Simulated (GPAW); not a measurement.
# In K ELNES/XANES of CdInS2 (P-3m1) from DFT

Aim: the near-edge shape at the In K edge of CdInS2 (P-3m1), and what the core hole does to it.

Program: GPAW 26.7.0. Level of theory: X-ray absorption from dipole matrix elements to empty bands, plane-wave PAW PBE. Results are calculated unless marked as measured.

**1. The starting structure**

Symmetry: P-3m1, No. 164, trigonal system. Conventional cell: a = 3.869 Å, b = 3.869 Å, c = 6.811 Å, α = 90.00°, β = 90.00°, γ = 120.00°. In has 6 S at 2.83 Å nearest. Cd has 6 S at 2.79 Å nearest. Nearest to S lie 3 Cd at 2.79 Å and 3 In at 2.83 Å. Farther neighbours and most contacts between anions are not listed.

Coordinates:

```cif
data_structure
_symmetry_space_group_name_H-M 'P 1'
_symmetry_Int_Tables_number 1
_cell_length_a 3.8695
_cell_length_b 3.8695
_cell_length_c 6.8105
_cell_angle_alpha 90.000
_cell_angle_beta 90.000
_cell_angle_gamma 120.000
_cell_volume 88.31
loop_
_atom_site_label
_atom_site_type_symbol
_atom_site_fract_x
_atom_site_fract_y
_atom_site_fract_z
_atom_site_occupancy
In1 In 0.00000 0.00000 0.50000 1
Cd2 Cd 0.00000 0.00000 0.00000 1
S3 S 0.33333 0.66667 0.24495 1
S4 S 0.66667 0.33333 0.75505 1
```

**2. The field without a hole**

A plain self-consistent run shows whether there is a gap, which decides the set-up of the core-hole run.

The input, scf.py:

```python
import numpy as np
from ase import Atoms
from ase.parallel import parprint, paropen
from gpaw import GPAW, PW, FermiDirac, Mixer, MixerDif, setup_paths
from gpaw.test import gen
setup_paths.insert(0, '.')
gen('In', name='nch1s', xcname='PBE', corehole=(1, 0, 0), write_xml=True)
from gpaw.mpi import world
world.barrier()

atoms = Atoms('InCdS2',
    cell=[[3.86949614, 0, 0],
     [-1.93474807, 3.35108196, 0],
     [0, 0, 6.810529]],
    scaled_positions=[[0, 0, 0.5],
     [0, 0, 0],
     [0.33333333, 0.66666667, 0.244951],
     [0.66666667, 0.33333333, 0.755049]],
    pbc=True)
atoms.calc = calc = GPAW(legacy_gpaw=True, mode=PW(430, force_complex_dtype=True), xc='PBE', setups={0: 'nch1s'},
    kpts={'size': (7, 7, 4), 'gamma': True}, occupations=FermiDirac(0.05),
    charge=0, mixer=Mixer(0.1, 5, 50), maxiter=150,
    convergence={'density': 0.0001, 'eigenstates': 1e-6}, txt='scf.txt')
energy = atoms.get_potential_energy() + calc.get_reference_energy()
ef = calc.get_fermi_level()
out = dict(energy=energy, fermi=ef, forces=atoms.get_forces().tolist())
parprint(f'all-electron energy {energy:.4f} eV, Fermi level {ef:.4f} eV')
ev = np.array([[calc.get_eigenvalues(k, s) for k in range(len(calc.get_ibz_k_points()))] for s in range(calc.get_number_of_spins())])
out['homo'], out['lumo'], out['counts'] = ev[ev < ef].max(), ev[ev > ef].min(), sorted(set((ev < ef).sum((0, 2)).tolist()))
out['filled'] = (ev[:, 0] < ef).sum(1).tolist()
import json
with paropen('out.json', 'w') as f:
    json.dump(out, f)
```

Started as:

```sh
> OMP_NUM_THREADS=1 mpirun -n 4 gpaw python scf.py
```

Numbers of over 12 decimals in the logs are rounded to 6 here.

Output:

```text
Input parameters:
  convergence: {density: 0.0001,
                eigenstates: 1e-06}
  kpts: {gamma: True,
         size: (7, 7, 4)}
  maxiter: 150
  mixer: {backend: pulay,
          beta: 0.1,
          method: separate,
          nmaxold: 5,
          weight: 50}
  mode: {ecut: 430.0,
         force_complex_dtype: True,
         name: pw}
  occupations: {fixmagmom: False,
                name: fermi-dirac,
                width: 0.05}
  setups: {0: nch1s}
  xc: PBE

Initialize ...

[... PAW data sets ...]

Reference energy: -333863.779163  # eV

Spin-paired calculation

[... convergence settings ...]
Symmetries present (total): 4
  [... symmetry matrices ...]

196 k-points: 7 x 7 x 4 Monkhorst-Pack grid + [0.000000,0.000000,1/8]
60 k-points in the irreducible part of the Brillouin zone
       k-points in crystal coordinates                weights
   0:     0.00000000    0.00000000    0.00000000          1/196
   1:     0.00000000    0.00000000    0.25000000          2/196
   2:     0.00000000    0.00000000    0.50000000          1/196
   3:     0.00000000    0.14285714   -0.25000000          2/196
   4:     0.00000000    0.14285714    0.00000000          2/196
   5:     0.00000000    0.14285714    0.25000000          2/196
   6:     0.00000000    0.14285714    0.50000000          2/196
   7:     0.00000000    0.28571429   -0.25000000          2/196
   8:     0.00000000    0.28571429    0.00000000          2/196
   9:     0.00000000    0.28571429    0.25000000          2/196
          ...
  59:     0.42857143    0.42857143    0.50000000          4/196

Wave functions: Plane wave expansion
  Cutoff energy: 430.000 eV
  Number of coefficients (min, max): 1766, 1823
  Pulay-stress correction: 0.000000 eV/Ang^3 (de/decut=0.000000)
  Using FFTW library
  Wavefunction extrapolation:
    Improved wavefunction reuse through dual PAW basis

Occupation numbers: Fermi-Dirac:
  width: 0.0500  # eV

Eigensolver
   Davidson(niter=2)

Densities:
  Coarse grid: 20*20*35 grid
  Fine grid: 40*40*70 grid
  Total Charge: 0.000000

Density mixing:
  Method: separate
  Backend: pulay
  Linear mixing parameter: 0.1
  old densities: 5
  Width of damping distribution: 1.1
  Damping of long wavelength oscillations: 50

[... Hamiltonian set-up ...]
Number of atoms: 4
Number of atomic orbitals: 26
Number of bands in calculation: 26
Number of valence electrons: 37
Bands to converge: occupied

... initialized

Initializing position-dependent things.

Density initialized from atomic densities
Creating initial wave functions:
  26 bands from LCAO basis set

             S

       In
         S

       Cd

Atomic positions and initial magnetic moments

Positions:
   0 In     0.000000    0.000000    3.405264    ( 0.0000,  0.0000,  0.0000)
   1 Cd     0.000000    0.000000    0.000000    ( 0.0000,  0.0000,  0.0000)
   2 S     -0.000000    2.234055    1.668246    ( 0.0000,  0.0000,  0.0000)
   3 S      1.934748    1.117027    5.142283    ( 0.0000,  0.0000,  0.0000)

Unit cell:
           periodic     x           y           z      points  spacing
  1. axis:    yes    3.869496    0.000000    0.000000    20     0.1676
  2. axis:    yes   -1.934748    3.351082    0.000000    20     0.1676
  3. axis:    yes    0.000000    0.000000    6.810529    35     0.1946

  Lengths:   3.869496   3.869496   6.810529
  Angles:   90.000000  90.000000 120.000000

Effective grid spacing dv^(1/3) = 0.1848

iter:   1   -14.111486
iter:   2   -13.777854   -1.85  -1.19
iter:   3   -13.351301   -1.62  -1.28
iter:   4   -13.347052   -3.00  -1.61
iter:   5   -13.344793c  -3.78  -1.89
iter:   6   -13.333694c  -3.16  -2.17
iter:   7   -13.334231c  -4.76  -2.67
iter:   8   -13.333983c  -4.48  -3.01
iter:   9   -13.333968c  -6.11c -3.32
iter:  10   -13.333969c  -6.88c -3.46
iter:  11   -13.333979c  -6.56c -3.55
iter:  12   -13.333978c  -7.12c -4.18c

Converged after 12 iterations.

Dipole moment: (0.000000, -0.000000, -0.000000) |e|*Ang

Energy contributions relative to reference atoms: (reference = -333863.779163)

Kinetic:        +35.303619
Potential:      -32.500902
External:        +0.000000
XC:             -16.563692
Entropy (-ST):   -0.007136
Local:           +0.430565
SIC:             +0.000000
--------------------------
Free energy:    -13.337546
Extrapolated:   -13.333978

Showing only first 2 kpts
 Kpt  Band  Eigenvalues  Occupancy
  0    16      4.63763    2.00000
  0    17      4.95758    2.00000
  0    18      4.95758    2.00000
  0    19      8.33382    0.00000

  1    16      4.89564    2.00000
  1    17      4.89564    2.00000
  1    18      5.93595    1.99996
  1    19      8.17933    0.00000

Fermi level: 6.47851

No gap
No difference between direct/indirect transitions

Forces in eV/Ang:
  0 In    0.00000    0.00000    0.00000
  1 Cd    0.00000    0.00000    0.00000
  2 S     0.00000   -0.00000   -0.11889
  3 S     0.00000    0.00000    0.11889
Scalar-relativistic atomic PBE calculation for In (Indium, Z=49)
Core hole in 1s state (1s occupation: 2.0)
750 radial gridpoints.
|------------------------------------------------|
|------------------------------------------------|
[... the atom generator's iteration count ...]

Energy contributions:
-------------------------
Kinetic:    +6122.732749
XC:          -159.461729
Potential: -11842.259356
-------------------------
Total:      -5878.988336

state      eigenvalue         ekin         rmax
-----------------------------------------------
1s^2.0 : -1018.800754  1296.173477        0.019
2s^2.0 :  -152.595651   268.599211        0.109
2p^6.0 :  -137.077634   255.185465        0.087
3s^2.0 :   -28.957229    75.901551        0.316
3p^6.0 :   -23.857637    70.394255        0.309
3d^10.0:   -15.902863    63.791717        0.258
4s^2.0 :    -4.393265    19.838983        0.770
4p^6.0 :    -2.871802    16.672136        0.816
4d^10.0:    -0.684593    10.483195        0.931
5s^2.0 :    -0.301473     2.214818        2.156
5p^1.0 :    -0.092631     1.016413        2.858
-----------------------------------------------
(units: Bohr and Hartree)

Generating PAW setup
Kinetic energy of the core from tauc = 6177.501810
Cutoffs:
rc(s)=2.240
rc(p)=2.350
rc(d)=2.170
rc(vbar)=2.230
rc(comp)=2.150
rc(nct)=2.350

Kinetic energy of the core states: 6012.454749
Charge: 0.0
Core electrons: 36.0
Valence electrons: 13.0
Pseudo-core charge: 0.558942
Shape function alpha=2.163
Pseudo-electron charge 6.787755
state    eigenvalue         norm
--------------------------------
5s(2) :    -0.301473     1.085498
*s    :     0.698527
5p(1) :    -0.092631     1.007688
*p    :     0.907369
4d(10):    -0.684593     0.305013
*d    :     0.315407
--------------------------------

Diagonalizing with gridspacing h=0.050

state   all-electron     PAW
-------------------------------
5s:      -0.301473    -0.302180
5p:      -0.092631    -0.093322
4d:      -0.684593    -0.685550
*f:                    0.061360
-------------------------------
all-electron energy -333877.1131 eV, Fermi level 6.4785 eV
```

Run time: 28 s. Hardware: 4 MPI ranks of Intel Xeon Platinum 8488C (Sapphire Rapids), shared host; peak memory 0.2 GiB; 1.9 min of CPU time.

The mesh shows no gap, so the system is treated as a metal and the core electron is put at the Fermi level (neutral cell).

**3. Spectrum without a core hole, In atom 1**

Without a hole the spectrum is the empty density of states of the right symmetry on the absorber, weighted by matrix elements. It needs only the small cell and serves as the baseline. The data set with a hole of occupation 0 only carries the core orbital.

The absorber has 6 S at 2.83 Å (octahedral, site symmetry -3m).

The input, xas.py:

```python
import numpy as np
from ase import Atoms
from ase.parallel import parprint, paropen
from gpaw import GPAW, PW, FermiDirac, Mixer, MixerDif, setup_paths
from gpaw.test import gen
setup_paths.insert(0, '.')
gen('In', name='nch1s', xcname='PBE', corehole=(1, 0, 0), write_xml=True)
from gpaw.mpi import world
world.barrier()

atoms = Atoms('InCdS2',
    cell=[[3.86949614, 0, 0],
     [-1.93474807, 3.35108196, 0],
     [0, 0, 6.810529]],
    scaled_positions=[[0, 0, 0.5],
     [0, 0, 0],
     [0.33333333, 0.66666667, 0.244951],
     [0.66666667, 0.33333333, 0.755049]],
    pbc=True)
atoms.calc = calc = GPAW(legacy_gpaw=True, mode=PW(430, force_complex_dtype=True), xc='PBE', setups={0: 'nch1s'},
    kpts={'size': (10, 10, 5), 'gamma': True}, occupations=FermiDirac(0.1),
    charge=0, mixer=Mixer(0.1, 5, 50), maxiter=150,
    convergence={'density': 0.0001, 'eigenstates': 1e-6}, txt='scf.txt')
energy = atoms.get_potential_energy() + calc.get_reference_energy()
ef = calc.get_fermi_level()
out = dict(energy=energy, fermi=ef, forces=atoms.get_forces().tolist())
parprint(f'all-electron energy {energy:.4f} eV, Fermi level {ef:.4f} eV')
ev = np.array([[calc.get_eigenvalues(k, s) for k in range(len(calc.get_ibz_k_points()))] for s in range(calc.get_number_of_spins())])
out['homo'], out['lumo'], out['counts'] = ev[ev < ef].max(), ev[ev > ef].min(), sorted(set((ev < ef).sum((0, 2)).tolist()))
out['filled'] = (ev[:, 0] < ef).sum(1).tolist()

from ase.units import Ha
from gpaw.xas import dipole_matrix_elements
nb = int(calc.get_number_of_electrons() / 2) + 56
top, nb = nb, nb + 8 + nb // 12
nscf = calc.fixed_density(kpts={'size': (6, 6, 3), 'gamma': True}, nbands=nb,
    convergence={'bands': top, 'eigenstates': 5e-3}, maxiter=60, txt='nscf.txt')
cell = atoms.cell.array
ops = [cell.T @ U.T @ np.linalg.inv(cell.T) for U in nscf.wfs.kd.symmetry.op_scc]
E = np.arange(-25, 34, 0.1)
fwhm = np.interp(E, [4, 25], [7.91, 7.91])
Y, X, zero, highest = 0, 0, 1e9, 1e9
for spin in range(nscf.get_number_of_spins()):
    wfs = nscf.wfs
    mine = wfs.bd.get_slice()  # this rank's bands
    A = dipole_matrix_elements(wfs.setups[0])
    eps = np.zeros((wfs.kd.nibzkpts, nb))
    d = np.zeros((3, A.shape[1], wfs.kd.nibzkpts, nb), complex)
    for kpt in wfs.kpt_u:
        if kpt.s == spin and 0 in kpt.P_ani:
            eps[kpt.k, mine] = kpt.eps_n * Ha
            d[:, :, kpt.k, mine] = (kpt.weight * wfs.nspins / 2) ** 0.5 * np.inner(A, kpt.P_ani[0])
    world.sum(eps)
    world.sum(d)
    T = np.einsum('amkn,bmkn->abkn', d, d.conj()).real
    T = sum(np.einsum('ai,ijkn,bj->abkn', R, T, R) for R in ops) / len(ops)
    empty = eps > ef
    zero, highest = min(zero, eps[empty].min()), min(highest, eps[:, top - 1].min())
    lines = [(eps, T, empty)] if spin == 0 else lines + [(eps, T, empty)]
for eps, T, empty in lines:
    f = np.einsum('aakn->akn', T).reshape(3, -1)
    x = eps.ravel() - zero
    w = np.interp(x, E, fwhm) / 2.35482
    g = np.exp(-0.5 * ((E[:, None] - x) / w) ** 2) / (w * (2 * np.pi) ** 0.5)
    Y = Y + (f * empty.ravel()) @ g.T
    X = X + (f * ~empty.ravel()) @ g.T
out.update(E=E.round(2).tolist(), xas=Y.tolist(), xes=X.tolist(), zero=zero, valid=highest - zero, nk=len(eps), nb=nb)
for i in range(0, len(E), 10):
    parprint(f'{E[i]:7.2f}', *(f'{v:10.3e}' for v in Y[:, i]))
import json
with paropen('out.json', 'w') as f:
    json.dump(out, f)
```

Started as:

```sh
> OMP_NUM_THREADS=1 mpirun -n 4 gpaw python xas.py
```

Output:

```text
Input parameters:
  convergence: {density: 0.0001,
                eigenstates: 1e-06}
  kpts: {gamma: True,
         size: (10, 10, 5)}
  maxiter: 150
  mixer: {backend: pulay,
          beta: 0.1,
          method: separate,
          nmaxold: 5,
          weight: 50}
  mode: {ecut: 430.0,
         force_complex_dtype: True,
         name: pw}
  occupations: {fixmagmom: False,
                name: fermi-dirac,
[...]
*d    :     0.315407
--------------------------------

Diagonalizing with gridspacing h=0.050

state   all-electron     PAW
-------------------------------
5s:      -0.301473    -0.302180
5p:      -0.092631    -0.093322
4d:      -0.684593    -0.685550
*f:                    0.061360
-------------------------------
all-electron energy -333877.1066 eV, Fermi level 6.4980 eV
[...]
32.00  1.614e-08  1.614e-08  1.533e-08
  33.00  1.664e-08  1.664e-08  1.519e-08
[key lines of the parts left out:]
Converged after 12 iterations.
Dipole moment: (0.000000, -0.000000, -0.000000) |e|*Ang
Free energy:    -13.347517
Fermi level: 6.49799
```

Wall time 62 s (4 MPI ranks); peak memory 0.29 GiB; 4.1 min of CPU time.

The In K spectrum, In atom 1, no core hole (energy from the lowest empty level; intensity scaled to a mean of 1 over the first 20 eV; polarised curves are means over the symmetry-equivalent atoms):

```tsv
E (eV)	isotropic	ε ⊥ c	ε ∥ c
-2.0	0.25	0.26	0.23
-1.5	0.32	0.33	0.30
-1.0	0.39	0.40	0.37
-0.5	0.47	0.49	0.45
0.0	0.56	0.58	0.54
0.5	0.66	0.67	0.63
1.0	0.76	0.77	0.73
1.5	0.85	0.87	0.83
2.0	0.95	0.96	0.92
2.5	1.04	1.05	1.02
3.0	1.11	1.12	1.10
3.5	1.18	1.18	1.17
4.0	1.23	1.23	1.23
4.5	1.26	1.26	1.27
5.0	1.28	1.28	1.30
5.5	1.29	1.27	1.31
6.0	1.27	1.26	1.31
6.5	1.25	1.23	1.29
7.0	1.22	1.20	1.26
7.5	1.18	1.16	1.23
8.0	1.14	1.11	1.19
8.5	1.10	1.07	1.15
9.0	1.05	1.03	1.10
9.5	1.02	1.00	1.06
10.0	0.98	0.97	1.02
10.5	0.96	0.94	0.98
11.0	0.94	0.93	0.95
11.5	0.92	0.92	0.93
12.0	0.91	0.91	0.90
12.5	0.91	0.91	0.89
13.0	0.90	0.92	0.87
13.5	0.90	0.92	0.87
14.0	0.90	0.92	0.86
14.5	0.91	0.93	0.86
15.0	0.91	0.93	0.86
15.5	0.91	0.93	0.87
16.0	0.91	0.93	0.87
16.5	0.91	0.93	0.88
17.0	0.91	0.93	0.88
17.5	0.91	0.93	0.89
18.0	0.91	0.92	0.89
18.5	0.91	0.91	0.89
19.0	0.90	0.91	0.89
19.5	0.90	0.90	0.89
20.0	0.89	0.88	0.89
20.5	0.88	0.87	0.89
21.0	0.87	0.86	0.88
21.5	0.86	0.84	0.88
22.0	0.84	0.83	0.87
22.5	0.83	0.82	0.86
23.0	0.82	0.80	0.85
23.5	0.81	0.79	0.84
24.0	0.80	0.78	0.83
24.5	0.78	0.77	0.82
25.0	0.78	0.76	0.81
25.5	0.77	0.75	0.80
26.0	0.76	0.74	0.80
26.5	0.76	0.74	0.79
27.0	0.76	0.74	0.79
27.5	0.76	0.74	0.78
28.0	0.76	0.75	0.78
28.5	0.76	0.75	0.78
29.0	0.77	0.76	0.79
29.5	0.77	0.77	0.79
30.0	0.78	0.78	0.79
30.5	0.79	0.79	0.79
31.0	0.80	0.80	0.79
```

Main maxima below 28 eV (height): 5.4 eV (1.29). A K edge sees empty p states on the absorber.

The same matrix elements for filled bands give the In K emission of In atom 1 (ground-state approximation; energy from the lowest empty level, largest value 1):

```tsv
E (eV)	emission
-24.00	0.00
-23.25	0.00
-22.50	0.00
-21.75	0.00
-21.00	0.00
-20.25	0.01
-19.50	0.01
-18.75	0.02
-18.00	0.02
-17.25	0.03
-16.50	0.04
-15.75	0.05
-15.00	0.06
-14.25	0.08
-13.50	0.09
-12.75	0.11
-12.00	0.14
-11.25	0.18
-10.50	0.23
-9.75	0.30
-9.00	0.39
-8.25	0.50
-7.50	0.61
-6.75	0.73
-6.00	0.84
-5.25	0.93
-4.50	0.98
-3.75	1.00
-3.00	0.97
-2.25	0.91
-1.50	0.81
-0.75	0.70
0.00	0.57
0.75	0.45
1.50	0.34
2.25	0.24
3.00	0.17
```

Emission maxima: -3.8 eV (1.00).

**4. Reference energy of the supercell**

The photon energy needs a difference of total energies, so the cell and mesh of the coming hole run are first run without a hole.

Changes to scf.py since step 2:

```diff
@@ -10,13 +10,21 @@
 
-atoms = Atoms('InCdS2',
-    cell=[[3.86949614, 0, 0],
-     [-1.93474807, 3.35108196, 0],
-     [0, 0, 6.810529]],
+atoms = Atoms('In3Cd3S6',
+    cell=[[5.80424421, 3.35108196, 0],
+     [5.80424421, -3.35108196, 0],
+     [0, 0, -6.810529]],
     scaled_positions=[[0, 0, 0.5],
+     [0.33333333, 0.33333333, 0.5],
+     [0.66666667, 0.66666667, 0.5],
      [0, 0, 0],
-     [0.33333333, 0.66666667, 0.244951],
-     [0.66666667, 0.33333333, 0.755049]],
+     [0.33333333, 0.33333333, 0],
+     [0.66666667, 0.66666667, 0],
+     [0.33333333, 0.66666667, 0.755049],
+     [0.66666667, 0, 0.755049],
+     [0, 0.33333333, 0.755049],
+     [0.33333333, 0, 0.244951],
+     [0.66666667, 0.33333333, 0.244951],
+     [0, 0.66666667, 0.244951]],
     pbc=True)
 atoms.calc = calc = GPAW(legacy_gpaw=True, mode=PW(430, force_complex_dtype=True), xc='PBE', setups={0: 'nch1s'},
-    kpts={'size': (7, 7, 4), 'gamma': True}, occupations=FermiDirac(0.05),
+    kpts={'size': (4, 4, 3), 'gamma': True}, occupations=FermiDirac(0.1),
     charge=0, mixer=Mixer(0.1, 5, 50), maxiter=150,
```

Started as:

```sh
> OMP_NUM_THREADS=1 mpirun -n 4 gpaw python scf.py
```

Output:

```text
Input parameters:
  convergence: {density: 0.0001,
                eigenstates: 1e-06}
  kpts: {gamma: True,
         size: (4, 4, 3)}
  maxiter: 150
  mixer: {backend: pulay,
          beta: 0.1,
          method: separate,
          nmaxold: 5,
          weight: 50}
  mode: {ecut: 430.0,
         force_complex_dtype: True,
         name: pw}
  occupations: {fixmagmom: False,
                name: fermi-dirac,
[...]
*s    :     0.698527
5p(1) :    -0.092631     1.007688
*p    :     0.907369
4d(10):    -0.684593     0.305013
*d    :     0.315407
--------------------------------

Diagonalizing with gridspacing h=0.050

state   all-electron     PAW
-------------------------------
5s:      -0.301473    -0.302180
5p:      -0.092631    -0.093322
4d:      -0.684593    -0.685550
*f:                    0.061360
-------------------------------
all-electron energy -1001631.3061 eV, Fermi level 6.4854 eV
[key lines of the parts left out:]
Converged after 14 iterations.
Dipole moment: (-0.000000, 0.000000, 0.000000) |e|*Ang
Free energy:    -40.042125
Fermi level: 6.48537
```

Elapsed: 65 s, on 4 MPI ranks; peak memory 0.32 GiB; 4.3 min of CPU time.

Reference energy: -1001631.306 eV with the cores included.

(Continued in part 2 of 2.)

[Banner, clock and machine lines of the logs are left out without a mark of their own.]

[Logs are printed without paths, hosts, clocks, repeated set-up lines and the standing remarks that a program may print on its own settings, such as how far it seeks lower states.]

[Hosts, paths, dates, database ids (printed as entryN), source tags and the programs' standing remarks are cut or masked in the printed files.]

[Lists of maxima count a maximum above −3 eV only where it reaches 4 % of the highest in the window and stands out from its surroundings by 2 % of it (1.5 % where it reaches 55 %); shoulders and weaker maxima are passed over, and of the rest the first, up to two pre-edge ones and the few strongest are named.]
